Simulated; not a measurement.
# Charge state +2 of I_N in Li9S3N (Pm-3m), part 2 of 2

Wanted: the geometry of I_N at charge +2 in Li9S3N (Pm-3m), and the states that it brings. We take a cell of 104 host atoms with 1 N taken out and 1 I put in.

Plane-wave PAW DFT, PBEsol and LDA; relaxation and single points of a defect supercell at fixed charge in a uniform background.

So far: The structure; Geometry, PBEsol.

## (3) Levels and charges at this geometry

Level of this step: plane-wave PAW DFT, PBEsol; single point of a charged defect supercell on the structure relaxed with PBEsol.

The relaxed structure is kept and the sampling changed to a 2×2×2 shifted mesh. This run also reports how far each state near the gap is spread.

The sampling is now a 2×2×2 shifted mesh.

qp2.point/input.yaml reads:

```yaml
crystal:
  checkpoint: "../qp2.relax.run"
  host: checkpoint
total_charge: 2
basis:
  ecutwfc: 420
  xc_grid: 2
hamiltonian:
  xc: pbesol
kpoints:
  mp_grid: { grid: [2, 2, 2], shift: [0.5, 0.5, 0.5] }
scf:
  occupations: { method: fermi_dirac, width: 0.01 }
  max_iter: 100
output:
  forces: true
  eigenvalues: true
  charged_corrections:
    epsilon: 4.54
    static_epsilon: 11.18
    defect_position: [0.5, 0.5, 0.5]
  eigenstates: { localisation: true }
  populations: true
checkpoint:
  read: "../qp2.relax.run"
  write: "../qp2.point.run"
  compress: false
  write_wavefunctions: false
  write_every: 100000
```

Command:

```bash
> dft run input.yaml --threads 4 --pin off --max-ram 7536MiB --backend cpu --events-out ev --progress --plain --runs-dir out
```

Numbers of over 12 decimals in the logs are rounded to 6 here.

What it wrote:

```text
[...]
crystal.checkpoint: the structure is that of <dir>, a `relax` run, at its step 6: its result, under pbesol at a charge of 2 e; 104 atoms read, 0 with a starting moment; crystal.structure_sha256 for this input is
[...]
Crystal: 104 atoms, lattice volume = 1298.402 Å³
Basis set: ecut = 420 eV, 25413 PW (Γ), exchange–correlation on 150×150×150 points (8 copies of the dense FFT grid, shifted against one another)
Bands: 309, of which v1, the nominal top of the filled ones, is band 205 counted from 1 (204 counted from 0)
Symmetry: 1 space group operations
[...]
k-points: 4 of 8 (time reversal used)
[...]
Stability of the state it starts from, as read at its close in the unpolarized treatment: not read negative (Ritz values of 1 − χ₀K, real part plus size of imaginary part, from 1.1 to 1.6, by its mixing steps under no symmetry)
[...]
iter 1 solved again at ethr=2.72e-7 eV; its pass at ethr=3.10e-3 eV (dr2=1.12e-3 eV) is discarded
[...]
SCF iter   6: F=-46055.619512 eV  HF=-46055.619512 eV  |F-HF|=1.75e-10  |Δ(HF+E_count)|=   3.46e-9  Δρ=1.85e-7  dr2=5.71e-10  ethr=1.08e-12  ⟨swp⟩=1.0  Hψ=2896  notcnv=0
SCF 1 converged in 6 iterations: F = -46055.619512 eV  dr2 = 5.71e-10
[...]
SCF converged after 6 iterations
Free energy (F): -46055.619512 eV
[...]
Internal energy: -46055.619512 eV  (E = F + TS)
E sigma→0 (E₀):  -46055.619512 eV
Fermi energy:    5.417822 eV
[...]
--- Forces (eV/Å), atoms counted from 1 ---
  atom   1  Li    -0.00097424    -0.00105197    -0.00233823
  atom   2  Li    -0.00160158    -0.00018801    -0.00273802
  atom   3  Li     0.00407827     0.00376545     0.00675292
  [... 15 atoms left out ...]
  atom  19  Li    -0.00131923    -0.00056660    -0.00565642
  [... 7 atoms left out ...]
  atom  27  Li    -0.00226835    -0.00295061    -0.00391217
  [... 16 atoms left out ...]
  atom  44  Li     0.00293654     0.00159626     0.00436092
  [... 15 atoms left out ...]
  atom  60  Li    -0.00244073    -0.00226295    -0.00414544
  [... 8 atoms left out ...]
  atom  69  Li     0.00165384     0.00230444     0.00357255
  [... 5 atoms left out ...]
  atom  75  S     -0.00026692     0.00047382    -0.00023610
  [... 11 atoms left out ...]
  atom  87  Li     0.00104510     0.00102809     0.00623974
  [... 5 atoms left out ...]
  atom  93  Li    -0.00419928    -0.00428020    -0.00625285
  [... 10 atoms left out ...]
  atom 104  I     -0.00033794     0.00000034    -0.00027716
  max |Σ_I F_I| component: 4.85e-6 eV/Å
--- Charged-cell corrections in eV (Makov–Payne, q = +2.000 e, ε = 4.540 of the electrons, 11.180 with the ions) ---
[...]
E_corr1          = +1.649786  (monopole, q²α_M/2εL)
  F Makov-Payne    = n/a  (the rows are of the electrons' constant alone; dft place-levels tells what screens the charge)
[...]
--- Band table (eV) ---
[...]
[... further k-points left out ...]
--- Löwdin populations: 104 sites ---
  site symbol       q [e]
     0     Li      2.3582
     1     Li      2.3558
     2     Li      2.3609
  [... 15 atoms left out ...]
    18     Li      2.3609
  [... 7 atoms left out ...]
    26     Li      2.3609
  [... 16 atoms left out ...]
    43     Li      2.3609
  [... 15 atoms left out ...]
    59     Li      2.3609
  [... 8 atoms left out ...]
    68     Li      2.3609
  [... 5 atoms left out ...]
    74      S      7.0830
  [... 11 atoms left out ...]
    86     Li      2.3609
  [... 5 atoms left out ...]
    92     Li      2.3609
  [... 10 atoms left out ...]
   103      I     17.4046
  spilling = 0.015037 (of n_electrons = 410.000000)
```

The job ended after 97 s (4 threads of Intel Xeon Platinum 8223CL at 3.00GHz (Skylake/Cascade Lake), shared host; peak memory 5.5 GiB).

In the SCF lines HF is the Harris–Foulkes energy and dr2 the Hartree energy of the density residual, in eV; the loop may stop once dr2 is under the threshold and the program's other checks hold. Hψ counts applications of the Hamiltonian.

Under PBEsol at a 2×2×2 shifted mesh the largest force component on this structure is 0.01 eV/Å.

States next to the filling edge at the first k-point, on the run's own zero (eigenstates.tsv). The participation number counts the atoms that a state is spread over, of 104; bands count from 0.

| spin | band | energy (eV) | occupation | participation | largest share on | share |
| --- | --- | --- | --- | --- | --- | --- |
| both | 199 | 3.795 | 2.00 | 17.6 | N91 | 0.13 |
| both | 200 | 3.853 | 2.00 | 18.0 | N39 | 0.11 |
| both | 201 | 3.870 | 2.00 | 13.5 | N39 | 0.17 |
| both | 202 | 3.870 | 2.00 | 13.5 | N26 | 0.18 |
| both | 203 | 3.949 | 2.00 | 17.2 | N78 | 0.14 |
| both | 204 | 3.949 | 2.00 | 17.2 | N91 | 0.15 |
| both | 205 | 6.883 | 0.00 | 44.7 | Li20 | 0.04 |
| both | 206 | 6.898 | 0.00 | 87.2 | I104 | 0.02 |
| both | 207 | 6.898 | 0.00 | 87.3 | I104 | 0.02 |
| both | 208 | 7.673 | 0.00 | 48.6 | Li98 | 0.06 |
| both | 209 | 7.716 | 0.00 | 85.0 | Li20 | 0.03 |

Under PBEsol at the first k-point of a 2×2×2 shifted mesh, the highest filled state is spread over 17 of 104 atoms, and the lowest empty one, 2.93 eV above it, is spread over 45 of 104 atoms.

Valence electrons by atom (Löwdin), nearest atoms first, with the excess over far atoms of the same element, which can also hold differences between inequivalent host sites (the log counts sites from 0):

| atom | distance from the centre (Å) | electrons | excess |
| --- | --- | --- | --- |
| I104 | 0.01 | 17.405 | - |
| Li69 | 2.56 | 2.361 | 0.005 |
| Li60 | 2.56 | 2.361 | 0.005 |
| Li87 | 2.56 | 2.361 | 0.005 |
| Li93 | 2.56 | 2.361 | 0.005 |
| Li19 | 2.56 | 2.361 | 0.005 |
| Li44 | 2.57 | 2.361 | 0.005 |
| Li3 | 2.57 | 2.361 | 0.005 |

## (4) Single point, LDA

LDA on the same structure is run to see how far the result rests on the functional, though not on the errors that semilocal functionals share; the sampling changes too, to one point at (¼, ¼, ¼), so differences hold both changes. This run also reports how far each state near the gap is spread.

The sampling is now one point at (¼, ¼, ¼).

qp2.lda/input.yaml, as its differences from qp2.point/input.yaml of step 3:

```diff
@@ -8,5 +8,5 @@
 hamiltonian:
-  xc: pbesol
+  xc: lda
 kpoints:
-  mp_grid: { grid: [2, 2, 2], shift: [0.5, 0.5, 0.5] }
+  mp_grid: { grid: [1, 1, 1], shift: [0.25, 0.25, 0.25] }
 scf:
@@ -24,4 +24,3 @@
 checkpoint:
-  read: "../qp2.relax.run"
-  write: "../qp2.point.run"
+  write: "../qp2.lda.run"
   compress: false
```

What it wrote:

```text
[...]
Crystal: 104 atoms, lattice volume = 1298.402 Å³
Basis set: ecut = 420 eV, 25413 PW (Γ), exchange–correlation on 150×150×150 points (8 copies of the dense FFT grid, shifted against one another)
Bands: 309, of which v1, the nominal top of the filled ones, is band 205 counted from 1 (204 counted from 0)
Symmetry: 1 space group operations
[...]
k-points: 1
[...]
SCF iter   1: F=—  HF=-45487.933869 eV  |F-HF|=—  |Δ(HF+E_count)|=         —  Δρ=5.18e-3  dr2=3.38e-1  ethr=1.77e-3  ⟨swp⟩=7.0  Hψ=1565  notcnv=0  defer=77
[...]
SCF iter   8: F=-45487.517450 eV  HF=-45487.517450 eV  |F-HF|=4.09e-9  |Δ(HF+E_count)|=   1.47e-8  Δρ=6.73e-7  dr2=8.15e-9  ethr=2.44e-11  ⟨swp⟩=19.0  Hψ=2258  notcnv=0
SCF 1 converged in 8 iterations: F = -45487.517450 eV  dr2 = 8.15e-9
[...]
SCF converged after 8 iterations
Free energy (F): -45487.517450 eV
[...]
atom  75  S     -0.01033470     0.01052862    -0.00022351
  [... 11 atoms left out ...]
  atom  87  Li    -0.00212871    -0.00206132    -0.00380541
  [... 5 atoms left out ...]
  atom  93  Li     0.00610793     0.00600351     0.00414415
[...]
atom 104  I     -0.00034065     0.00002272    -0.00027805
  max |Σ_I F_I| component: 1.08e-6 eV/Å
[...]
E_corr1          = +1.649786  (monopole, q²α_M/2εL)
[...]
--- Band table (eV) ---
[...]
--- Löwdin populations: 104 sites ---
  site symbol       q [e]
     0     Li      2.3582
     1     Li      2.3553
     2     Li      2.3599
[...]
18     Li      2.3608
[...]
26     Li      2.3608
[...]
43     Li      2.3608
[...]
59     Li      2.3608
[...]
68     Li      2.3608
  [... 5 atoms left out ...]
    74      S      7.0766
  [... 11 atoms left out ...]
    86     Li      2.3608
  [... 5 atoms left out ...]
    92     Li      2.3599
  [... 10 atoms left out ...]
   103      I     17.4040
  spilling = 0.015502 (of n_electrons = 410.000000)
[key lines of the parts left out:]
Fermi energy:    5.228461 eV
```

Run time: 24 s. Hardware: 4 threads; peak memory 2.3 GiB; 89 s of CPU time.

Under LDA at one point at (¼, ¼, ¼) the largest force component on this structure is 0.03 eV/Å.

Under LDA at one point at (¼, ¼, ¼), the highest filled state is spread over 18 of 104 atoms, and the lowest empty one, 2.93 eV above it, is spread over 44 of 104 atoms.

From the caveats of place-levels on the PBEsol run of this state at a 2×2×2 shifted mesh, each cut to its opening words:

- charge +2: it parts from the run at its places by a charge that spreads by about 3.6 Å along one vector (1.9 Å or more is wide), by its potential at epsilon 4.54, taken [...]
- charge +2: its alignment with the host at atomic sites is doubtful: the mean over the far sites moves by +0.0925 eV from their farther parts to their nearer, more than [...]
- charge +2: its displacements don't fall off away from the defect: farther atoms stand 0.047 Å off the host's places

## (5) Outcome

```yaml
charge: +2
total_moment: none, the run has no spin polarisation
energy_gained_in_the_first_finished_relaxation_of_this_state_as_set_up: 10.30 eV, from the randomly displaced start
largest_displacement_from_the_ideal_sites_pbesol: 0.51 Å
neighbours_of_i104_pbesol: Li 2.56, Li 2.56, Li 2.56, Li 2.56, Li 2.56, Li 2.56, Li 2.56, Li 2.56 Å
move_of_i104_off_its_site: 0.00 Å
highest_filled_state_at_the_first_k_point_pbesol_2x2x2_shifted_mesh: spread over 17 of 104 atoms
lowest_empty_state_at_the_first_k_point_pbesol_2x2x2_shifted_mesh: 2.93 eV above it, spread over 45 of 104 atoms
highest_filled_state_at_the_first_k_point_lda_one_point_at: spread over 18 of 104 atoms
lowest_empty_state_at_the_first_k_point_lda_one_point_at: 2.93 eV above it, spread over 44 of 104 atoms
```

**Reading.** At charge +2 the cell relaxes by 10.30 eV from its start (a figure that depends in part on that start) in its first finished relaxation; after the last one (PBEsol) atoms stand up to 0.51 Å from the ideal sites; at the first k-point (PBEsol, 2×2×2 shifted mesh) the highest filled state is spread over 17 of 104 atoms and the lowest empty one lies 2.93 eV above it. place-levels (PBEsol) holds charge +2 at 0 μB, and puts (+2/+1) at 2.37 eV above the valence top, with a gap of 2.37 eV. The energy fell by 10.299 eV from the randomly displaced start; against the sites as typed, Li93 ends farthest off, by 0.51 Å, once the mean shift is taken out. Against a neutral run at the same places, place-levels reads the difference in charge as wide (3.60 Å where it is widest against the cell, wide from 1.89 Å); the carrier so read can be that of either run. Keep in mind (PBEsol results): PBEsol makes the gap too small and tends to spread out bound carriers; spin–orbit coupling, which can matter with heavy atoms, is left out.

[Logs are printed without paths, hosts, clocks, repeated set-up lines and the standing remarks that a program may print on its own settings, such as how far it seeks lower states.]

[Hosts, paths, dates, database ids (printed as entryN), source tags and the programs' standing remarks are cut or masked in the printed files.]

[A defect's name tells the site on which it was built; relaxed atoms can leave that site.]

[For some hosts the program warned that the k-mesh of the response run may be too coarse for force constants and the static dielectric constant; such warnings are not shown here.]
